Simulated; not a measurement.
# Ge (Germanium, Fd-3m): a volume series of phonon spectra, part 3 of 4

Wanted: mode Grüneisen parameters of Germanium and a free-energy fit over volumes.

What experiment has found for this phase:
- volume expansion coefficient 16.2 1e-6/K, heat capacity C_P per formula unit 23.3 J/mol/K and bulk modulus 78 GPa near room temperature (given in “High-Throughput Prediction of Finite-Temperature Properties using the Quasi-Harmonic Approximation”, 2016, arXiv:1603.06924)

DFT LDA, scalar-relativistic, plane waves, PAW; PAW set soft_1.

So far. Step 7 (Lattice dynamics at this volume, V/V0 1.015): No mode is imaginary beyond numerical noise at the solved wavevectors. The highest zone-centre mode (no LO–TO term) moved by -2.0 % for a volume change of +1.5 %. Step 8 (A cell at another volume, V/V0 0.985): The run ends at a pressure of 1.13 GPa.

## (9) Phonons, V/V0 0.985

Phonons at this volume give one point of F(V, T); meshes stay fixed along the series.

The input, input.yaml:

```yaml
crystal:
  lattice:
    - [0.0, 2.7965868679, 2.7965868679]
    - [2.7965868679, 0.0, 2.7965868679]
    - [2.7965868679, 2.7965868679, 0.0]
  atoms:
    - { symbol: Ge, position: [0.0, 0.0, 0.0] }
    - { symbol: Ge, position: [0.25, 0.25, 0.25] }
kpoints:
  mp_grid: { grid: [16, 16, 16] }
hamiltonian:
  xc: lda
  pseudopotentials: { kind: paw, paw: { folder: soft_1 }, xc_functional: pbe }
scf:
  occupations: { method: methfessel_paxton, width: 0.2 }
  lower_state_search: "off"
output:
  eigenvalues: true
phonons:
  method: dfpt
  qmesh: [4, 4, 4]
  temperatures: { t_max: 1000, t_step: 50 }
  qpath:
    path:
      - [[0.0, 0.0, 0.0], [0.5, 0.0, 0.5], [0.625, 0.25, 0.625]]
      - [[0.375, 0.375, 0.75], [0.0, 0.0, 0.0], [0.5, 0.5, 0.5], [0.5, 0.25, 0.75], [0.5, 0.0, 0.5]]
    npoints: 10
```

Started as:

```bash
$ dft run input.yaml --threads 8 --pin off --max-ram 16384MiB --backend cpu --events-out ev --progress --plain --runs-dir out
```

Numbers of over 12 decimals in the logs are rounded to 6 here.

The log of the run:

```text
[...]
Crystal: 2 atoms, lattice volume = 43.744 Å³
Basis set: ecut = 420 eV, 869 PW (Γ), exchange–correlation on 64×64×64 points (8 copies of the dense FFT grid, shifted against one another)
Bands: 18, of which v1, the nominal top of the filled ones, is band 14 counted from 1 (13 counted from 0)
Symmetry: 48 space group operations
k-points: 145 of 4096
[...]
k-point 144: bands = [... 10 lower, -0.2717, -0.2717, 4.6096, 4.6096, 13.0709, 13.0709, 13.3642, 13.3642]
[...]
ASR residual: 2.273e-5 → 0.000e0 eV/Å²; symmetrization residual: 5.885e-12 eV/Å²
  ASR residual per site (eV/Å²): 2.27e-5 2.27e-5
  Γ frequencies (cm⁻¹): 0.00 0.00 0.00 295.55 295.55 295.55
--- Phonons (arbitrary-q DFPT): 8 irreducible q on the 4×4×4 mesh ---
[...]
interpolated dispersion: 62 rows × 6 modes
[...]
[key lines of the parts left out:]
SCF converged after 10 iterations
Free energy (F): -8431.452377 eV
Fermi energy:    8.743137 eV
```

Run time: 3 min. Hardware: 8 threads of Arm Neoverse V2, shared host; peak memory 7.1 GiB; 22 min of CPU time.

No LO-TO term. The phonon branches at the labelled points (cm⁻¹):

```
    point  branch 1  branch 2  branch 3  branch 4  branch 5  branch 6
        Γ         0         0         0       296       296       296
  halfway        68        68       138       277       277       288
        X        72        72       239       239       273       273
  halfway        76        84       230       230       272       277
        U        82       104       210       217       272       282
jump to K        82       104       210       217       272       282
  halfway        60        90       137       270       285       287
        Γ         0         0         0       296       296       296
  halfway        51        51       135       284       289       289
        L        58        58       219       243       287       287
  halfway        80        98       192       229       278       284
        W       106       106       205       205       276       276
  halfway        88        88       223       223       275       275
        X        72        72       239       239       273       273
```

The phonon branches as a text plot (rows in cm⁻¹):

```
    290 |*******           ****************************
    278 |    ******************* *          **      *************
    265 |         **            *             *
    253 |           *          *               **
    240 |            **      **                  ****          **
    228 |           *  **   *                        ***      *
    216 |                ***                    ****    **  **
    204 |         **      *                    *    **   ***
    191 |                  *                          ***
    179 |        *          *                 *
    166 |       *            **
    154 |                      *             *
    142 |      *                *
    130 |                                   *
    117 |    **                  *
    105 |                *******           *           *****
     92 |   *           *       * **                 ****   **
     80 |             *********  *        *         * *       **
     68 |      ********        *    *              ***          *
     56 |  * **                 ****     *  ********
     43 |   *                     ***      *
     31 | **                        **  ***
     18 | *                          *  *
      6 |*                            **
         Γ           X  U|K            Γ         L        W     X
```

No mode is imaginary beyond numerical noise at the solved wavevectors. The highest zone-centre mode (no LO–TO term) moved by +2.1 % for a volume change of -1.5 %.

## (10) A cell at another volume, V/V0 1.03

Symmetry fixes every atom, so a single point at the scaled cell gives the energy and pressure of this member.

input.yaml, the sections that differ from step 9:

```yaml
crystal:
  lattice:
    - [0.0, 2.8385419182, 2.8385419182]
    - [2.8385419182, 0.0, 2.8385419182]
    - [2.8385419182, 2.8385419182, 0.0]
  atoms:
    - { symbol: Ge, position: [0.0, 0.0, 0.0] }
    - { symbol: Ge, position: [0.25, 0.25, 0.25] }
output:
  forces: true
  stress: true
  eigenvalues: true
# kpoints, hamiltonian, scf: as in step 9
# phonons: removed
```

The log of the run:

```text
[...]
Crystal: 2 atoms, lattice volume = 45.742 Å³
Basis set: ecut = 420 eV, 893 PW (Γ)
Bands: 18, of which v1, the nominal top of the filled ones, is band 14 counted from 1 (13 counted from 0)
Symmetry: 48 space group operations
[...]
k-points: 145 of 4096
[...]
--- Band table (eV; the first three rows and the last of 145) ---
  k-point 0: bands = [... 10 lower, -4.6420, 7.8163, 8.0939, 8.0939, 8.0939, 10.6173, 10.6173, 10.6173]
  k-point 1: bands = [... 10 lower, -4.5948, 6.8378, 7.9970, 7.9970, 8.7551, 10.7461, 10.7461, 10.8046]
  k-point 2: bands = [... 10 lower, -4.4540, 5.6470, 7.7634, 7.7634, 8.9645, 11.0586, 11.0586, 11.4750]
  k-point 144: bands = [... 10 lower, -0.7122, -0.7122, 4.2269, 4.2269, 12.2921, 12.2921, 12.7356, 12.7356]
[key lines of the parts left out:]
SCF converged after 7 iterations
Free energy (F): -8431.446340 eV
Fermi energy:    8.085267 eV
P = ⅓ Tr σ = -1.9648 GPa (-19.648 kbar)
```

It took 0.82 s on 8 threads; peak memory 0.41 GiB; 5.1 s of CPU time.

The run ends at a pressure of -1.96 GPa.

## (11) Phonons, V/V0 1.03

Phonons at this volume give one point of F(V, T); meshes stay fixed along the series.

input.yaml: that of step 10 with these lines changed.

```diff
@@ -17,4 +17,11 @@
 output:
-  forces: true
-  stress: true
   eigenvalues: true
+phonons:
+  method: dfpt
+  qmesh: [4, 4, 4]
+  temperatures: { t_max: 1000, t_step: 50 }
+  qpath:
+    path:
+      - [[0.0, 0.0, 0.0], [0.5, 0.0, 0.5], [0.625, 0.25, 0.625]]
+      - [[0.375, 0.375, 0.75], [0.0, 0.0, 0.0], [0.5, 0.5, 0.5], [0.5, 0.25, 0.75], [0.5, 0.0, 0.5]]
+    npoints: 10
```

The log of the run:

```text
[...]
Crystal: 2 atoms, lattice volume = 45.742 Å³
Basis set: ecut = 420 eV, 893 PW (Γ), exchange–correlation on 64×64×64 points (8 copies of the dense FFT grid, shifted against one another)
Bands: 18, of which v1, the nominal top of the filled ones, is band 14 counted from 1 (13 counted from 0)
Symmetry: 48 space group operations
k-points: 145 of 4096
[...]
k-point 144: bands = [... 10 lower, -0.7122, -0.7122, 4.2269, 4.2269, 12.2921, 12.2921, 12.7356, 12.7356]
[...]
ASR residual: 4.983e-5 → 0.000e0 eV/Å²; symmetrization residual: 1.399e-11 eV/Å²
  ASR residual per site (eV/Å²): 4.98e-5 4.98e-5
  Γ frequencies (cm⁻¹): 0.00 0.00 0.00 277.83 277.83 277.83
--- Phonons (arbitrary-q DFPT): 8 irreducible q on the 4×4×4 mesh ---
[...]
interpolated dispersion: 62 rows × 6 modes
[...]
[key lines of the parts left out:]
SCF converged after 8 iterations
Free energy (F): -8431.446341 eV
Fermi energy:    8.085269 eV
```

Elapsed: 3 min, on 8 threads; peak memory 7.3 GiB; 23 min of CPU time.

No mode is imaginary beyond numerical noise at the solved wavevectors. The highest zone-centre mode (no LO–TO term) moved by -4.0 % for a volume change of +3.0 %.

## (12) Single point at a scaled cell, V/V0 0.97

Symmetry fixes every atom, so a single point at the scaled cell gives the energy and pressure of this member.

The cell differs from the one that the last finished run ended in (a 4.014 → 3.935 Å, b 4.014 → 3.935 Å, c 4.014 → 3.935 Å).

input.yaml, the sections that differ from step 11:

```yaml
crystal:
  lattice:
    - [0.0, 2.7823183193, 2.7823183193]
    - [2.7823183193, 0.0, 2.7823183193]
    - [2.7823183193, 2.7823183193, 0.0]
  atoms:
    - { symbol: Ge, position: [0.0, 0.0, 0.0] }
    - { symbol: Ge, position: [0.25, 0.25, 0.25] }
output:
  forces: true
  stress: true
  eigenvalues: true
# kpoints, hamiltonian, scf: as in step 11
# phonons: removed
```

The log of the run:

```text
[...]
Crystal: 2 atoms, lattice volume = 43.077 Å³
Basis set: ecut = 420 eV, 869 PW (Γ)
Bands: 18, of which v1, the nominal top of the filled ones, is band 14 counted from 1 (13 counted from 0)
Symmetry: 48 space group operations
[...]
k-points: 145 of 4096
[...]
--- Band table (eV; the first three rows and the last of 145) ---
  k-point 0: bands = [... 10 lower, -4.2991, 8.9027, 8.9027, 8.9027, 9.1765, 11.4511, 11.4511, 11.4511]
  k-point 1: bands = [... 10 lower, -4.2491, 7.8239, 8.7968, 8.7968, 9.8896, 11.5905, 11.5905, 11.6791]
  k-point 2: bands = [... 10 lower, -4.1000, 6.5379, 8.5441, 8.5441, 10.0443, 11.9253, 11.9253, 12.4779]
  k-point 144: bands = [... 10 lower, -0.1161, -0.1161, 4.7450, 4.7450, 13.3450, 13.3450, 13.5862, 13.5862]
[key lines of the parts left out:]
SCF converged after 7 iterations
Free energy (F): -8431.445159 eV
Fermi energy:    8.979716 eV
P = ⅓ Tr σ = 2.3595 GPa (23.595 kbar)
```

The job ended after 0.88 s (8 threads; peak memory 0.41 GiB; 5 s of CPU time).

The run ends at a pressure of 2.36 GPa.

## (13) Phonons, V/V0 0.97

Phonons at this volume give one point of F(V, T); meshes stay fixed along the series.

input.yaml: that of step 12 with these lines changed.

```diff
@@ -17,4 +17,11 @@
 output:
-  forces: true
-  stress: true
   eigenvalues: true
+phonons:
+  method: dfpt
+  qmesh: [4, 4, 4]
+  temperatures: { t_max: 1000, t_step: 50 }
+  qpath:
+    path:
+      - [[0.0, 0.0, 0.0], [0.5, 0.0, 0.5], [0.625, 0.25, 0.625]]
+      - [[0.375, 0.375, 0.75], [0.0, 0.0, 0.0], [0.5, 0.5, 0.5], [0.5, 0.25, 0.75], [0.5, 0.0, 0.5]]
+    npoints: 10
```

The log of the run:

```text
[...]
Crystal: 2 atoms, lattice volume = 43.077 Å³
Basis set: ecut = 420 eV, 869 PW (Γ), exchange–correlation on 64×64×64 points (8 copies of the dense FFT grid, shifted against one another)
Bands: 18, of which v1, the nominal top of the filled ones, is band 14 counted from 1 (13 counted from 0)
Symmetry: 48 space group operations
k-points: 145 of 4096
[...]
k-point 144: bands = [... 10 lower, -0.1161, -0.1161, 4.7450, 4.7450, 13.3451, 13.3451, 13.5862, 13.5862]
[...]
ASR residual: 6.635e-5 → 0.000e0 eV/Å²; symmetrization residual: 7.367e-12 eV/Å²
  ASR residual per site (eV/Å²): 6.63e-5 6.63e-5
  Γ frequencies (cm⁻¹): 0.00 0.00 0.00 301.66 301.66 301.66
--- Phonons (arbitrary-q DFPT): 8 irreducible q on the 4×4×4 mesh ---
[...]
interpolated dispersion: 62 rows × 6 modes
[...]
[key lines of the parts left out:]
SCF converged after 8 iterations
Free energy (F): -8431.445160 eV
Fermi energy:    8.979727 eV
```

Wall time 3 min (8 threads); peak memory 7.1 GiB.

No LO-TO term. Phonon branches along the path, in cm⁻¹:

```
    point  branch 1  branch 2  branch 3  branch 4  branch 5  branch 6
        Γ         0         0         0       302       302       302
  halfway        68        68       141       283       283       293
        X        70        70       243       243       280       280
  halfway        74        83       234       235       279       283
        U        81       104       213       221       278       289
jump to K        81       104       213       221       278       289
  halfway        60        91       140       275       290       293
        Γ         0         0         0       302       302       302
  halfway        51        51       137       288       294       294
        L        56        56       221       249       292       292
  halfway        79        98       195       234       284       291
        W       106       106       209       209       282       282
  halfway        87        87       227       227       282       282
        X        70        70       243       243       280       280
```

The phonon branches as a text plot (rows in cm⁻¹):

```
    296 |*******           ****************************
    283 |    ******************* *          **      *************
    270 |         **            *             *
    258 |           *          *               **
    245 |            **      **                  ****          **
    233 |           *  **   *                        ***      *
    220 |                ***                    ****    **  **
    207 |         **      *                         *    ***
    195 |                  *                   *     ****
    182 |        *          *                 *
    170 |       *            **
    157 |                      *             *
    145 |      *                *
    132 |                                   *
    119 |    **                  *
    107 |                 ******           *           *****
     94 |   *           **      * **                 ** *   **
     82 |              ******    *        *         * **      *
     69 |      *********     ***    *              ***         **
     57 |  * **                 ****     *  ********
     44 |   *                     ***      *
     31 | **                        **  ***
     19 | *                          *  *
      6 |*                            **
         Γ           X  U|K            Γ         L        W     X
```

No mode is imaginary beyond numerical noise at the solved wavevectors. The highest zone-centre mode (no LO–TO term) moved by +4.2 % for a volume change of -3.0 %.

## (14) Single point at a scaled cell, V/V0 1.05

Symmetry fixes every atom, so a single point at the scaled cell gives the energy and pressure of this member.

The cell differs from the one that the last finished run ended in (a 3.935 → 4.040 Å, b 3.935 → 4.040 Å, c 3.935 → 4.040 Å).

input.yaml, the sections that differ from step 13:

```yaml
crystal:
  lattice:
    - [0.0, 2.8567967087, 2.8567967087]
    - [2.8567967087, 0.0, 2.8567967087]
    - [2.8567967087, 2.8567967087, 0.0]
  atoms:
    - { symbol: Ge, position: [0.0, 0.0, 0.0] }
    - { symbol: Ge, position: [0.25, 0.25, 0.25] }
output:
  forces: true
  stress: true
  eigenvalues: true
# kpoints, hamiltonian, scf: as in step 13
# phonons: removed
```

The log of the run:

```text
[...]
Crystal: 2 atoms, lattice volume = 46.630 Å³
Basis set: ecut = 420 eV, 941 PW (Γ)
Bands: 18, of which v1, the nominal top of the filled ones, is band 14 counted from 1 (13 counted from 0)
Symmetry: 48 space group operations
[...]
k-points: 145 of 4096
[...]
--- Band table (eV; the first three rows and the last of 145) ---
  k-point 0: bands = [... 10 lower, -4.7478, 7.3964, 7.8454, 7.8454, 7.8454, 10.3593, 10.3593, 10.3593]
  k-point 1: bands = [... 10 lower, -4.7014, 6.5175, 7.7512, 7.7512, 8.4202, 10.4850, 10.4850, 10.5359]
  k-point 2: bands = [... 10 lower, -4.5633, 5.3635, 7.5234, 7.5234, 8.6351, 10.7908, 10.7908, 11.1707]
  k-point 144: bands = [... 10 lower, -0.8966, -0.8966, 4.0673, 4.0673, 11.9654, 11.9654, 12.4725, 12.4725]
[key lines of the parts left out:]
SCF converged after 8 iterations
Free energy (F): -8431.432230 eV
Fermi energy:    7.816001 eV
P = ⅓ Tr σ = -3.1029 GPa (-31.029 kbar)
```

The job ended after 0.97 s (8 threads; peak memory 0.42 GiB).

The run ends at a pressure of -3.10 GPa.

## (15) Phonons, V/V0 1.05

The same q-mesh and k-mesh are kept at every volume, so that much of their error can cancel in the differences.

input.yaml: that of step 14 with these lines changed.

```diff
@@ -17,4 +17,11 @@
 output:
-  forces: true
-  stress: true
   eigenvalues: true
+phonons:
+  method: dfpt
+  qmesh: [4, 4, 4]
+  temperatures: { t_max: 1000, t_step: 50 }
+  qpath:
+    path:
+      - [[0.0, 0.0, 0.0], [0.5, 0.0, 0.5], [0.625, 0.25, 0.625]]
+      - [[0.375, 0.375, 0.75], [0.0, 0.0, 0.0], [0.5, 0.5, 0.5], [0.5, 0.25, 0.75], [0.5, 0.0, 0.5]]
+    npoints: 10
```

The log of the run:

```text
[...]
Crystal: 2 atoms, lattice volume = 46.630 Å³
Basis set: ecut = 420 eV, 941 PW (Γ), exchange–correlation on 64×64×64 points (8 copies of the dense FFT grid, shifted against one another)
Bands: 18, of which v1, the nominal top of the filled ones, is band 14 counted from 1 (13 counted from 0)
Symmetry: 48 space group operations
k-points: 145 of 4096
[...]
k-point 144: bands = [... 10 lower, -0.8966, -0.8966, 4.0673, 4.0673, 11.9654, 11.9654, 12.4725, 12.4725]
[...]
ASR residual: 3.395e-5 → 0.000e0 eV/Å²; symmetrization residual: 6.551e-12 eV/Å²
  ASR residual per site (eV/Å²): 3.39e-5 3.39e-5
  Γ frequencies (cm⁻¹): 0.00 0.00 0.00 270.46 270.46 270.46
--- Phonons (arbitrary-q DFPT): 8 irreducible q on the 4×4×4 mesh ---
[...]
interpolated dispersion: 62 rows × 6 modes
[...]
[key lines of the parts left out:]
SCF converged after 10 iterations
Free energy (F): -8431.432231 eV
Fermi energy:    7.816006 eV
```

Run time: 3.1 min. Hardware: 8 threads; peak memory 7.4 GiB; 23 min of CPU time.

No LO-TO term. The phonon branches at the labelled points (cm⁻¹):

```
    point  branch 1  branch 2  branch 3  branch 4  branch 5  branch 6
        Γ         0         0         0       270       270       270
  halfway        69        69       127       254       254       269
        X        78        78       222       222       247       247
  halfway        81        88       213       213       247       251
        U        85       102       194       198       247       256
jump to K        85       102       194       198       247       256
  halfway        61        88       127       249       262       264
        Γ         0         0         0       270       270       270
  halfway        52        52       124       262       266       266
        L        62        62       210       217       263       263
  halfway        81        96       181       207       254       259
        W       105       105       189       189       249       249
  halfway        91        91       206       206       249       249
        X        78        78       222       222       247       247
```

The phonon branches as a text plot (rows in cm⁻¹):

```
    268 |********            ***********************
    256 |    *** *     ********* *           *     *******
    245 |       *************   *             *         *********
    234 |           *          *               *
    222 |            **      **                 ***            **
    211 |           *  **                        ******       *
    199 |                ****                   *  **  **   **
    188 |         **                           *     *   ***
    177 |                  *                          ***
    165 |        *          *                 *
    154 |       *            **
    142 |                      *             *
    131 |      *                *
    120 |                                   *
    108 |    **            ****  *                      ****
     97 |               ***    *           *          ***   **
     85 |             *******   * **                 ***      **
     74 |   *  ********      *** *        *        ***          *
     63 |    **                 *   *        *******
     51 |  **                    ***     *  *
     40 |                         ***     **
     28 | **                        **  **
     17 | *                          *  *
      6 |*                            **
         Γ           X  U|K            Γ         L        W     X
```

No mode is imaginary beyond numerical noise at the solved wavevectors. The highest zone-centre mode (no LO–TO term) moved by -6.6 % for a volume change of +5.0 %.

(Part 3 of 4 ends here.)

[Logs are printed without paths, hosts, clocks, repeated set-up lines and the standing remarks that a program may print on its own settings, such as how far it seeks lower states.]

[Hosts, paths, dates, database ids (printed as entryN), source tags and the programs' standing remarks are cut or masked in the printed files.]

[A step with changed settings may run another functional than the one named; its input shows which.]

[Pressures of single members of a volume series are the stress at the run's cutoff; with an incomplete basis they can lie off −dE/dV of the same runs, and they are not shown converged.]
